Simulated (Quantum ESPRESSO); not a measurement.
# CeSi3Ir with and without spin polarisation, part 2 of 2

Does CeSi3Ir keep a moment from a parallel start?

Quantum ESPRESSO 7.5; PBE; plane waves with SSSP 1.3 efficiency PBE potentials, no spin-orbit coupling.

So far, absolute magnetization (μB): step 2 (run 1, typed as ferro +) 0.539.

### Step 6. The lowest state again, with its states saved

File pw.in:

```
&CONTROL
  calculation = 'scf'
  prefix = 'pwscf'
  outdir = './tmp'
  pseudo_dir = './pseudo'
  disk_io = 'low'
  tprnfor = .true.
  tstress = .true.
/
&SYSTEM
  ibrav = 0
  celldm(1) = 8
  nat = 5
  ntyp = 3
  ecutwfc = 50
  ecutrho = 400
  nbnd = 33
  occupations = 'smearing'
  smearing = 'fd'
  degauss = 0.00367493
  nspin = 2
  starting_magnetization(1) = 0.0833
  starting_magnetization(2) = 0
  starting_magnetization(3) = 0
/
&ELECTRONS
  conv_thr = 1d-08
  electron_maxstep = 150
  mixing_beta = 0.3
/
ATOMIC_SPECIES
Ce    140.1160 Ce.paw.z_12.atompaw.wentzcovitch.v1.2.upf
Si     28.0850 Si.pbe-n-rrkjus_psl.1.0.0.UPF
Ir    192.2170 Ir_pbe_v1.2.uspp.F.UPF
CELL_PARAMETERS alat
  -0.5005420009452    0.5005420009452    1.1621653764163
   0.5005420009452   -0.5005420009452    1.1621653764163
   0.5005420009452    0.5005420009452   -1.1621653764163
ATOMIC_POSITIONS crystal
Ce      0.0004069600    0.0004069600    0.0000000000
Si      0.4172190800    0.4172190800    0.0000000000
Si      0.2669443900    0.7669443900    0.5000000000
Si      0.7669443900    0.2669443900    0.5000000000
Ir      0.6574851900    0.6574851900    0.0000000000
K_POINTS automatic
10 10 10 0 0 0
```

Launch:

```console
$ OMP_NUM_THREADS=1 mpirun -n 4 pw.x -nk 4 -in pw.in > pw.out
```

The log of the run:

```text
     [... lines left out ...]
Program PWSCF v.7.5 starts
     [... lines left out ...]
     number of atoms/cell      =            5
     [... lines left out ...]
     number of electrons       =        39.00
     number of Kohn-Sham states=           33
     kinetic-energy cutoff     =      50.0000  Ry
     charge density cutoff     =     400.0000  Ry
     scf convergence threshold =      1.0E-08
     [... lines left out ...]
      8 Sym. Ops. (no inversion) found
     [... lines left out ...]
     number of k points=   102  Fermi-Dirac smearing, width (Ry)=  0.0037
     [... lines left out ...]
     iteration # 17     ecut=    50.00 Ry     beta= 0.30
     [... lines left out ...]
     Magnetic moment per site  (integrated on atomic sphere of radius R)
     atom   1 (R=0.303)  charge=  9.3831  magn=  0.4539
     atom   2 (R=0.230)  charge=  1.8437  magn= -0.0017
     atom   3 (R=0.230)  charge=  1.8229  magn= -0.0013
     atom   4 (R=0.230)  charge=  1.8229  magn= -0.0013
     atom   5 (R=0.230)  charge= 11.6045  magn= -0.0129
     [... lines left out ...]
     the Fermi energy is    13.7848 ev
!    total energy              =    -698.38571014 Ry
     estimated scf accuracy    <          9.8E-09 Ry
     smearing contrib. (-TS)   =      -0.00296726 Ry
     [... lines left out ...]
     total magnetization       =     0.48 Bohr mag/cell
     absolute magnetization    =     0.54 Bohr mag/cell
     convergence has been achieved in  17 iterations
     [... lines left out ...]
     Total force =     0.006125     Total SCF correction =     0.000071
     [... lines left out ...]
          total   stress  (Ry/bohr**3)                   (kbar)     P=       -0.87
     [... lines left out ...]
```

Elapsed: 1.9 min, on 4 MPI ranks of AMD EPYC 9R45, shared host; peak memory 1.6 GiB.

Numbers from this step:

```yaml
smearing_term_ts: 0.04037 eV
pressure: -0.0873 GPa
magnetization: 0.485 μB
absolute_magnetization: 0.539 μB
final_state: ferromagnetic
largest_moment: 0.4539 μB
```

### Step 7. Löwdin moments

projwfc.x projects the saved states on orthogonalised atomic orbitals of the pseudopotential files.

The log of the run:

```text
[banner, memory and clock lines left out]
Program PROJWFC v.7.5 starts

     [... lines left out ...]
     file Ce.paw.z_12.atompaw.wentzcovitch.v1.2.upf: wavefunction(s)  6S 0P 5D 0D 4F 0F renormalized

     IMPORTANT: XC functional enforced from input :
     Exchange-correlation= PBE
                           (   1   4   3   4   0   0   0)
     Any further DFT definition will be discarded
     Please, verify this is what you really want

     G-vector sticks info

     negative rho (up, down):  1.576E-01 1.581E-01

     Gaussian broadening (read from input): ngauss,degauss=   0    0.010000

     Calling projwave ....

  Problem Sizes
  natomwfc =           56
  nbnd     =           33
  nkstot   =          204
  npwx     =         3600
  nkb      =          107

     Atomic states used for projection
     (read from pseudopotential files):

     state #   1: atom   1 (Ce ), wfc  1 (l=0 m= 1)
     state #   2: atom   1 (Ce ), wfc  2 (l=0 m= 1)
     state #   3: atom   1 (Ce ), wfc  3 (l=1 m= 1)
     state #   4: atom   1 (Ce ), wfc  3 (l=1 m= 2)
     state #   5: atom   1 (Ce ), wfc  3 (l=1 m= 3)
     state #   6: atom   1 (Ce ), wfc  4 (l=1 m= 1)
     state #   7: atom   1 (Ce ), wfc  4 (l=1 m= 2)
     state #   8: atom   1 (Ce ), wfc  4 (l=1 m= 3)
     state #   9: atom   1 (Ce ), wfc  5 (l=2 m= 1)
     state #  10: atom   1 (Ce ), wfc  5 (l=2 m= 2)
     state #  11: atom   1 (Ce ), wfc  5 (l=2 m= 3)
     state #  12: atom   1 (Ce ), wfc  5 (l=2 m= 4)
     state #  13: atom   1 (Ce ), wfc  5 (l=2 m= 5)
     state #  14: atom   1 (Ce ), wfc  6 (l=2 m= 1)
[...]
state #  21: atom   1 (Ce ), wfc  7 (l=3 m= 3)
     state #  22: atom   1 (Ce ), wfc  7 (l=3 m= 4)
     state #  23: atom   1 (Ce ), wfc  7 (l=3 m= 5)
     state #  24: atom   1 (Ce ), wfc  7 (l=3 m= 6)
     state #  25: atom   1 (Ce ), wfc  7 (l=3 m= 7)
     state #  26: atom   1 (Ce ), wfc  8 (l=3 m= 1)
     state #  27: atom   1 (Ce ), wfc  8 (l=3 m= 2)
     state #  28: atom   1 (Ce ), wfc  8 (l=3 m= 3)
     state #  29: atom   1 (Ce ), wfc  8 (l=3 m= 4)
     state #  30: atom   1 (Ce ), wfc  8 (l=3 m= 5)
     state #  31: atom   1 (Ce ), wfc  8 (l=3 m= 6)
     state #  32: atom   1 (Ce ), wfc  8 (l=3 m= 7)
     state #  33: atom   2 (Si ), wfc  1 (l=0 m= 1)
     state #  34: atom   2 (Si ), wfc  2 (l=1 m= 1)
     state #  35: atom   2 (Si ), wfc  2 (l=1 m= 2)
     state #  36: atom   2 (Si ), wfc  2 (l=1 m= 3)
     state #  37: atom   3 (Si ), wfc  1 (l=0 m= 1)
     state #  38: atom   3 (Si ), wfc  2 (l=1 m= 1)
     state #  39: atom   3 (Si ), wfc  2 (l=1 m= 2)
     state #  40: atom   3 (Si ), wfc  2 (l=1 m= 3)
     state #  41: atom   4 (Si ), wfc  1 (l=0 m= 1)
     state #  42: atom   4 (Si ), wfc  2 (l=1 m= 1)
     state #  43: atom   4 (Si ), wfc  2 (l=1 m= 2)
     state #  44: atom   4 (Si ), wfc  2 (l=1 m= 3)
     state #  45: atom   5 (Ir ), wfc  1 (l=1 m= 1)
     state #  46: atom   5 (Ir ), wfc  1 (l=1 m= 2)
     state #  47: atom   5 (Ir ), wfc  1 (l=1 m= 3)
     state #  48: atom   5 (Ir ), wfc  2 (l=2 m= 1)
     state #  49: atom   5 (Ir ), wfc  2 (l=2 m= 2)
     state #  50: atom   5 (Ir ), wfc  2 (l=2 m= 3)
     state #  51: atom   5 (Ir ), wfc  2 (l=2 m= 4)
     state #  52: atom   5 (Ir ), wfc  2 (l=2 m= 5)
     state #  53: atom   5 (Ir ), wfc  3 (l=0 m= 1)
     state #  54: atom   5 (Ir ), wfc  4 (l=1 m= 1)
     state #  55: atom   5 (Ir ), wfc  4 (l=1 m= 2)
     state #  56: atom   5 (Ir ), wfc  4 (l=1 m= 3)

 [... projections of the bands left out ...]

Lowdin Charges:

     Atom #   1: total charge =  12.1210, s =  2.1703, p =  5.9801, d =  2.4111, f =  1.5594
                 spin up      =   6.3133, s =  1.0862,
                 spin up      =   6.3133, p =  2.9906, pz=  1.0057, px=  0.9925, py=  0.9925,
                 spin up      =   6.3133, d =  1.2216, dz2=  0.2384, dxz=  0.2472, dyz=  0.2472, dx2-y2=  0.1982, dxy=  0.2904,
                 spin up      =   6.3133, f =  1.0148, fz3=  0.2265, fxz2=  0.0649, fyz2=  0.0649, fzx2-zy2=  0.0782, fxyz=  0.3342, fx3-3xy2=  0.1230, f3yx2-y3=  0.1230,
                 spin down    =   5.8077, s =  1.0841,
                 spin down    =   5.8077, p =  2.9895, pz=  1.0052, px=  0.9921, py=  0.9921,
                 spin down    =   5.8077, d =  1.1895, dz2=  0.2291, dxz=  0.2398, dyz=  0.2398, dx2-y2=  0.1943, dxy=  0.2866,
                 spin down    =   5.8077, f =  0.5446, fz3=  0.1039, fxz2=  0.0492, fyz2=  0.0492, fzx2-zy2=  0.0640, fxyz=  0.1083, fx3-3xy2=  0.0849, f3yx2-y3=  0.0849,
                 polarization =   0.5055, s =  0.0021, p =  0.0011, d =  0.0321, f =  0.4703
     Atom #   2: total charge =   3.6860, s =  1.0877, p =  2.5983, d =  0.0000, f =  0.0000
                 spin up      =   1.8396, s =  0.5429,
                 spin up      =   1.8396, p =  1.2967, pz=  0.4571, px=  0.4198, py=  0.4198,
                 spin up      =   1.8396, d =  0.0000, dz2=  0.0000, dxz=  0.0000, dyz=  0.0000, dx2-y2=  0.0000, dxy=  0.0000,
                 spin up      =   1.8396, f =  0.0000, fz3=  0.0000, fxz2=  0.0000, fyz2=  0.0000, fzx2-zy2=  0.0000, fxyz=  0.0000, fx3-3xy2=  0.0000, f3yx2-y3=  0.0000,
                 spin down    =   1.8464, s =  0.5448,
                 spin down    =   1.8464, p =  1.3016, pz=  0.4618, px=  0.4199, py=  0.4199,
                 spin down    =   1.8464, d =  0.0000, dz2=  0.0000, dxz=  0.0000, dyz=  0.0000, dx2-y2=  0.0000, dxy=  0.0000,
                 spin down    =   1.8464, f =  0.0000, fz3=  0.0000, fxz2=  0.0000, fyz2=  0.0000, fzx2-zy2=  0.0000, fxyz=  0.0000, fx3-3xy2=  0.0000, f3yx2-y3=  0.0000,
                 polarization =  -0.0068, s = -0.0019, p = -0.0049, d =  0.0000, f =  0.0000
     Atom #   3: total charge =   3.4466, s =  1.0181, p =  2.4285, d =  0.0000, f =  0.0000
                 spin up      =   1.7220, s =  0.5085,
                 spin up      =   1.7220, p =  1.2134, pz=  0.4406, px=  0.3645, py=  0.4084,
                 spin up      =   1.7220, d =  0.0000, dz2=  0.0000, dxz=  0.0000, dyz=  0.0000, dx2-y2=  0.0000, dxy=  0.0000,
                 spin up      =   1.7220, f =  0.0000, fz3=  0.0000, fxz2=  0.0000, fyz2=  0.0000, fzx2-zy2=  0.0000, fxyz=  0.0000, fx3-3xy2=  0.0000, f3yx2-y3=  0.0000,
                 spin down    =   1.7246, s =  0.5095,
                 spin down    =   1.7246, p =  1.2151, pz=  0.4421, px=  0.3638, py=  0.4091,
                 spin down    =   1.7246, d =  0.0000, dz2=  0.0000, dxz=  0.0000, dyz=  0.0000, dx2-y2=  0.0000, dxy=  0.0000,
                 spin down    =   1.7246, f =  0.0000, fz3=  0.0000, fxz2=  0.0000, fyz2=  0.0000, fzx2-zy2=  0.0000, fxyz=  0.0000, fx3-3xy2=  0.0000, f3yx2-y3=  0.0000,
                 polarization =  -0.0026, s = -0.0010, p = -0.0016, d =  0.0000, f =  0.0000
     Atom #   4: total charge =   3.4466, s =  1.0181, p =  2.4285, d =  0.0000, f =  0.0000
                 spin up      =   1.7220, s =  0.5085,
                 spin up      =   1.7220, p =  1.2134, pz=  0.4406, px=  0.4084, py=  0.3645,
                 spin up      =   1.7220, d =  0.0000, dz2=  0.0000, dxz=  0.0000, dyz=  0.0000, dx2-y2=  0.0000, dxy=  0.0000,
                 spin up      =   1.7220, f =  0.0000, fz3=  0.0000, fxz2=  0.0000, fyz2=  0.0000, fzx2-zy2=  0.0000, fxyz=  0.0000, fx3-3xy2=  0.0000, f3yx2-y3=  0.0000,
                 spin down    =   1.7246, s =  0.5095,
                 spin down    =   1.7246, p =  1.2151, pz=  0.4421, px=  0.4091, py=  0.3638,
                 spin down    =   1.7246, d =  0.0000, dz2=  0.0000, dxz=  0.0000, dyz=  0.0000, dx2-y2=  0.0000, dxy=  0.0000,
                 spin down    =   1.7246, f =  0.0000, fz3=  0.0000, fxz2=  0.0000, fyz2=  0.0000, fzx2-zy2=  0.0000, fxyz=  0.0000, fx3-3xy2=  0.0000, f3yx2-y3=  0.0000,
                 polarization =  -0.0026, s = -0.0010, p = -0.0016, d =  0.0000, f =  0.0000
     Atom #   5: total charge =  16.1224, s =  0.5819, p =  7.5472, d =  7.9933, f =  0.0000
                 spin up      =   8.0552, s =  0.2914,
                 spin up      =   8.0552, p =  3.7746, pz=  1.2642, px=  1.2552, py=  1.2552,
                 spin up      =   8.0552, d =  3.9891, dz2=  0.7928, dxz=  0.8046, dyz=  0.8046, dx2-y2=  0.7678, dxy=  0.8193,
                 spin up      =   8.0552, f =  0.0000, fz3=  0.0000, fxz2=  0.0000, fyz2=  0.0000, fzx2-zy2=  0.0000, fxyz=  0.0000, fx3-3xy2=  0.0000, f3yx2-y3=  0.0000,
                 spin down    =   8.0672, s =  0.2905,
                 spin down    =   8.0672, p =  3.7726, pz=  1.2656, px=  1.2535, py=  1.2535,
                 spin down    =   8.0672, d =  4.0041, dz2=  0.7973, dxz=  0.8078, dyz=  0.8078, dx2-y2=  0.7655, dxy=  0.8256,
                 spin down    =   8.0672, f =  0.0000, fz3=  0.0000, fxz2=  0.0000, fyz2=  0.0000, fzx2-zy2=  0.0000, fxyz=  0.0000, fx3-3xy2=  0.0000, f3yx2-y3=  0.0000,
                 polarization =  -0.0120, s =  0.0009, p =  0.0021, d = -0.0150, f =  0.0000
     Spilling Parameter:   0.0046
```

Run time: 4.1 s. Hardware: 4 MPI ranks; peak memory 0.49 GiB; 16 s of CPU time.

```csv
atom,moment in the sphere (μB),Löwdin moment (μB),Löwdin charge (e)
Ce1,0.454,0.505,12.121
Si2,-0.002,-0.007,3.686
Si3,-0.001,-0.003,3.447
Si4,-0.001,-0.003,3.447
Ir5,-0.013,-0.012,16.122
```

### Step 8. Summary of results

| Quantity | Value |
| --- | --- |
| state found | ferromagnetic (from ferro +) |
| largest site moment | 0.454 μB |
| state without moments | 4.90 meV a seeded atom higher |

In words: At this level spin polarisation gains little. The largest moment reads 0.45 μB in the sphere and 0.51 μB by Löwdin projection; a site moment hangs on how space is shared out. No opposed start was run, so this says nothing of the order that the crystal takes. Open 4f shells have many stationary orbital fillings, so the state need not be the lowest, and spin-only moments miss the orbital part. Without a U the 4f states are treated as itinerant, which they seldom are.

[Logs and program files are shortened in this print: banners, set-up blocks, solver, clock and traceback lines can be left out without a mark of their own.]

[Logs are printed without paths, hosts, clocks, repeated set-up lines and the standing remarks that a program may print on its own settings, such as how far it seeks lower states.]

[Hosts, paths, dates, database ids (printed as entryN), source tags and the programs' standing remarks are cut or masked in the printed files.]

[Where a cell is said to come from a database of computed structures, the database is the Materials Project.]
